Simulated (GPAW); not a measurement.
# Monolayer TaSeS: surface electronic structure

Aim: the bands that angle-resolved photoemission would see on monolayer TaSeS, and the vacuum level. Spin–orbit coupling is left out of the bands unless a step names it.

Calculated with GPAW 26.7.0; DFT, PBEsol, PAW datasets of GPAW, plane waves, scalar-relativistic.

**1. Set-up**

Symmetry: P3m1, No. 156, trigonal system. The conventional cell has a = 3.433 Å, b = 3.433 Å, c = 6.400 Å, α = 90.00°, β = 90.00°, γ = 120.00°. Ta has 3 S at 2.49 Å and 3 Se at 2.62 Å nearest. Nearest to Se lie 3 Ta at 2.62 Å. Nearest to S lie 3 Ta at 2.49 Å. Farther neighbours and most contacts between anions are not listed.

As a file:

```cif
data_structure
_symmetry_space_group_name_H-M 'P3m1'
_symmetry_Int_Tables_number 156
_cell_length_a 3.4333
_cell_length_b 3.4333
_cell_length_c 6.3999
_cell_angle_alpha 90.000
_cell_angle_beta 90.000
_cell_angle_gamma 120.000
_cell_volume 65.33
loop_
_atom_site_label
_atom_site_type_symbol
_atom_site_symmetry_multiplicity
_atom_site_Wyckoff_symbol
_atom_site_fract_x
_atom_site_fract_y
_atom_site_fract_z
_atom_site_occupancy
Ta1 Ta 1 a 0.00000 0.00000 0.01060 1
Se1 Se 1 c 0.66667 0.33333 0.74391 1
S1 S 1 b 0.33333 0.66667 0.24549 1
```

**2. The crystal that the slab is cut from**

The crystal itself, as given and without relaxation, is the reference for what the surface changes.

File run.py:

```python
import json
import numpy as np
from ase import Atoms
from ase.parallel import paropen
from gpaw import GPAW, PW, FermiDirac, Mixer, MixerDif, setup_paths

setup_paths.insert(0, '.')
atoms = Atoms(['Ta', 'Se', 'S'],
              cell=[[3.433328, 0.0, 0.0], [-1.716664, 2.973349, 0.0], [0.0, 0.0, 6.39995]],
              scaled_positions=[[0.0, 0.0, 0.010597], [0.666667, 0.333333, 0.743908], [0.333333, 0.666667, 0.245495]],
              pbc=(True, True, True))
params = dict(mode=PW(420),
              xc='PBEsol',
              kpts={'size': (12, 12, 4), 'gamma': True},
              occupations=FermiDirac(0.05),
              nbands=-4,
              maxiter=200,
              txt='gs.txt')
atoms.calc = calc = GPAW(**params)
atoms.get_potential_energy()
ef = calc.get_fermi_level()
nk, ns = len(calc.get_ibz_k_points()), calc.get_number_of_spins()
out = dict(free=atoms.get_potential_energy(force_consistent=True), ef=ef, nel=calc.get_number_of_electrons(), cell=atoms.cell[:], frac=atoms.get_scaled_positions(wrap=False),
           eig=[[calc.get_eigenvalues(k, s) for k in range(nk)] for s in range(ns)], forces=atoms.get_forces(apply_constraint=False))
with paropen('out.json', 'w') as f:
    json.dump(out, f, default=lambda a: a.tolist())
```

Command:

```bash
$ gpaw-setup -f PBEsol Ta > setup.log
$ gpaw-setup -f PBEsol Se > setup.log
$ gpaw-setup -f PBEsol S > setup.log
$ OMP_NUM_THREADS=1 mpirun -n 4 gpaw python run.py > run.log
```

Numbers of over 12 decimals in the logs are rounded to 6 here.

What it wrote:

```text
__  _  _
 | _ |_)|_||  |
 |__||  | ||/\| - 26.7.0

units:  Angstrom and eV
cores:  4
OpenMP: True

Versions:

Paths:

Git-hashes:

OMP_NUM_THREADS: 1

Environment variables:
  GPAW_CPUPY:          False
  GPAW_DEBUG:          False
  GPAW_MPI_BACKEND:    cgpaw
  GPAW_MPI_OPTIONS:    None
  GPAW_NO_C_EXTENSION: False
  GPAW_NO_GPU_MPI:     False
  GPAW_TRACE:          False
  GPAW_USE_GPUS:       False

Input parameters:
  mode=PW(ecut=420.0),
  kpts=MonkhorstPack(size=(12, 12, 4), gamma=True),
  maxiter=200,
  nbands=-4,
  occupations=Occupations(name='fermi-dirac', width=0.05, fixmagmom=False),
  xc=XC(name='PBEsol')

Diagonalizing LCAO Hamiltonian
Converting LCAO to pw mode

            Se

         S

       Ta

Atoms  # Å, Bohr magnetons
|   | symbol |         x |        y |        z |    initial magnetic moments |
|---|--------|-----------|----------|----------|-----------------------------|
| 0 |     Ta |  0.000000 | 0.000000 | 0.067820 | ( 0.0000,  0.0000,  0.0000) |
| 1 |     Se |  1.716666 | 0.991115 | 4.760974 | ( 0.0000,  0.0000,  0.0000) |
| 2 |      S | -0.000002 | 1.982234 | 1.571156 | ( 0.0000,  0.0000,  0.0000) |

Unit cell  # Å
| periodic |         x |        y |        z |  lengths |     angles |
|----------|-----------|----------|----------|----------|------------|
|      yes |  3.433328 | 0.000000 | 0.000000 | 3.433328 |  90.000000 |
|      yes | -1.716664 | 2.973349 | 0.000000 | 3.433328 |  90.000000 |
|      yes |  0.000000 | 0.000000 | 6.399950 | 6.399950 | 120.000002 |

Number of symmetries: 1
Symmetry operations  # r_c * U_cc + t_c -> r_c
|   | kind |            matrix            |
|---|------|------------------------------|
| 0 |  E   |  1, 0, 0,  0, 1, 0,  0, 0, 1 |

BZ-sampling:
  Number of BZ points: 576
  Number of IBZ points: 292

  Monkhorst-Pack size: [12, 12, 4]
  Monkhorst-Pack shift: [0.041667, 0.041667, 0.125]

K-points  # in reciprocal-cell coordinates
|     |                                coordinates |     weight |
|-----|--------------------------------------------|------------|
|   0 | ( -0.00000000,  -0.00000000,   0.00000000) | 0.00173611 |
|   1 | ( -0.00000000,  -0.00000000,   0.25000000) | 0.00347222 |
|   2 | ( -0.00000000,  -0.00000000,   0.50000000) | 0.00173611 |
|   3 | ( -0.00000000,   0.08333333,  -0.25000000) | 0.00347222 |
|   4 | ( -0.00000000,   0.08333333,   0.00000000) | 0.00347222 |
|   5 | ( -0.00000000,   0.08333333,   0.25000000) | 0.00347222 |
|   6 | ( -0.00000000,   0.08333333,   0.50000000) | 0.00347222 |
|   7 | ( -0.00000000,   0.16666667,  -0.25000000) | 0.00347222 |
|   8 | ( -0.00000000,   0.16666667,   0.00000000) | 0.00347222 |
|   9 | ( -0.00000000,   0.16666667,   0.25000000) | 0.00347222 |
| ... |                                            |            |
| 291 | (  0.50000000,   0.50000000,   0.50000000) | 0.00173611 |

Plane wave coefficients: 1305
Cutoff: 420.0 eV

Spin-components: 1 (collinear spins)
Bands:           16
Projectors:      16
Spin-degeneracy: 2
Datatype:        complex128

  Storage: CPU
  Wave functions: 97_551_360 bytes (24_387_840 per core)
  Projectors: 170_714_880 bytes (42_678_720 per core)

Parallelization:
  kpt:    4
  domain: 1
  band:   1

Density:
  Valence electrons: 25.0
  Components: 1
  Grid points: [18 18 32]
  Charge: 0.0  # |e|

Potential:
  Grid points: [18 18 32]

species:
  Ta:
    name:    Tantalum
    Z:       73.0
    valence: 13
    core:    60
    charge:  0.0  # [|e|]
    compensation charges:
      type: gauss
      rc: 0.42  # [Å]
      lmax: 2
    cutoffs:
      filter: 2.36  # [Å]
      core: 3.45  # [Å]
    projectors
    | kind |    occ | energy [eV] | rcut [Å] |
    |------|--------|-------------|----------|
    |   5s |  2.000 |     -72.818 |    1.365 |
    |   6s |  2.000 |      -5.457 |    1.365 |
    |   5p |  6.000 |     -39.444 |    1.349 |
    |   6p |  0.000 |      -1.369 |    1.349 |
    |   5d |  3.000 |      -3.632 |    1.307 |
    |    d |        |      23.579 |    1.307 |

    Using partial waves for Ta as LCAO basis

  Se:
    name:    Selenium
    Z:       34.0
    valence: 6
    core:    28
    charge:  0.0  # [|e|]
    compensation charges:
      type: gauss
      rc: 0.27  # [Å]
      lmax: 2
    cutoffs:
      filter: 1.77  # [Å]
      core: 2.67  # [Å]
    projectors
    | kind |    occ | energy [eV] | rcut [Å] |
    |------|--------|-------------|----------|
    |   4s |  2.000 |     -17.281 |    0.847 |
    |   4p |  4.000 |      -6.511 |    1.005 |
    |    s |        |       9.930 |    0.847 |
    |    p |        |      20.700 |    1.005 |
    |    d |        |       0.000 |    0.847 |

    Using partial waves for Se as LCAO basis

  S:
    name:    Sulfur
    Z:       16.0
    valence: 6
    core:    10
    charge:  0.0  # [|e|]
    compensation charges:
      type: gauss
      rc: 0.24  # [Å]
      lmax: 2
    cutoffs:
      filter: 1.77  # [Å]
      core: 1.66  # [Å]
    projectors
    | kind |    occ | energy [eV] | rcut [Å] |
    |------|--------|-------------|----------|
    |   3s |  2.000 |     -17.192 |    0.974 |
    |   3p |  4.000 |      -6.978 |    0.979 |
    |    s |        |      10.020 |    0.974 |
    |    p |        |      20.234 |    0.979 |
    |    d |        |       0.000 |    0.900 |

    Using partial waves for S as LCAO basis

Reference energy: -500944.671244  # eV

eigensolver:
  PPCG
  Converge bands: occupied
  niter=2

density mixing:
  MSR1-Mixer
  Pratt-step length: 0.05
  Maximum mixing coefficient: 0.75
  Old densities: 10
  SVD Regularization: 0.005
  Good broyden scale: 1.0
  Trust region scale: 1.0
  Backstep threshold: 4.0
  History deletion threshold: 6.0
  Fourier metric: weight=20.0, sigma=0.015

occupation numbers:
  Fermi-Dirac:
    width: 0.0500  # eV

poisson solver:
  ecut: 3360.0  # eV

xc functional:
  name: PBEsol with 2 nearest neighbor stencil

Initialization done in: 2.162 s

convergence criteria:
- Maximum [total energy] change in last 3 cyles: 0.0005 eV / valence electron
- Maximum integral of absolute [dens]ity change: 0.0001 electrons / valence electron
- Maximum integral of absolute [eigenst]ate change: 4e-08 eV^2 / valence electron
maximum number of iterations: 200

SCF iterations
|iter     |     time |      energy | eigst |  dens |
|---------|----------|-------------|-------|-------|
|iter:   1|       0s |  -21.988613 | +0.14 |       |
|iter:   2|       2s |  -21.916927 | -1.52 | -1.16 |
|iter:   3|       5s |  -21.622894 | -1.10 | -1.21 |
|iter:   4|       8s |  -21.593410 | -1.55 | -1.57 |
|iter:   5|      11s |  -21.588198 | -2.58 | -1.86 |
|iter:   6|      13s |  -21.588500c| -3.22 | -2.17 |
|iter:   7|      16s |  -21.587749c| -3.60 | -2.70 |
|iter:   8|      19s |  -21.587762c| -5.15 | -3.26 |
|iter:   9|      22s |  -21.587763c| -6.25 | -3.78 |
|iter:  10|      25s |  -21.587763c| -7.46c| -4.43c|

Converged in 10 steps
SCF loop duration: 27.893 s (2.789 s/step)
Energy contributions relative to reference atoms: (reference = -500944.671244)

Energy contributions:
  Kinetic:          13.054959
  Coulomb:         -15.746626
  Zero:             -0.263919
  External:          0.000000
  Xc:              -18.625351
  Entropy:          -0.013653
  Spinorbit:         0.000000
  ----------------------------
  Free energy:     -21.594590
  Extrapolated:    -21.587763

dipole moment: (-5.648973, -10.991676, -21.380323)  # |e|*Ang

Fermi level: 7.091
Eigenvalues  # (at kpt = [-0.000, -0.000, 0.000])
| band index |      eig [eV] | occ [0-2] |
|------------|---------------|-----------|
|          0 |       -61.564 |     2.000 |
|        ... |               |           |
|          5 |        -6.077 |     2.000 |
|          6 |         0.567 |     2.000 |
|          7 |         3.612 |     2.000 |
|          8 |         3.612 |     2.000 |
|          9 |         5.575 |     2.000 |
|         10 |         6.866 |     1.978 |
|         11 |         6.866 |     1.978 |
|         12 |         7.085 |     1.062 |
|         13 |         7.267 |     0.057 |
|         14 |         7.267 |     0.057 |
|         15 |        10.877 |     0.000 |

No gap
No difference between direct/indirect transitions

Forces  # eV/Ang
|        x |       y |        z |
|----------|---------|----------|
| -0.00000 | 0.00000 | -0.05518 |  # Ta   0
| -0.00001 | 0.00000 |  0.42345 |  # Se   1
|  0.00000 | 0.00000 | -0.36752 |  # S    2

Force computation time: 0.173  # s

timing:  # [seconds]
  Total:  30.262  # ━━━━━━━━━━━━━━━━━━━━━━━━━━━━━━━━━━━━━━━━━━━━━━━━━━━━━━━━━
  Init:    1.759  # ━━━╸
  SCF:    27.893  # ━━━━━━━━━━━━━━━━━━━━━━━━━━━━━━━━━━━━━━━━━━━━━━━━━━━━╸
  Forces:  0.173  # ╸

Max RSS: 221.059  # MiB
```

Wall time 32 s (4 MPI ranks of Arm Neoverse V1, shared host).

This step gave:

```yaml
free_energy: -21.59 eV
fermi_energy: 7.091 eV
```

(Continued in part 2 of 8.)

[Logs are printed without paths, hosts, clocks, repeated set-up lines and the standing remarks that a program may print on its own settings, such as how far it seeks lower states.]

[Hosts, paths, dates, database ids (printed as entryN), source tags and the programs' standing remarks are cut or masked in the printed files.]

[Maps of the electrostatic potential energy from the unnamed code leave out the sawtooth potential of an applied field or a dipole correction, so their vacuum need not be flat; work functions include it.]
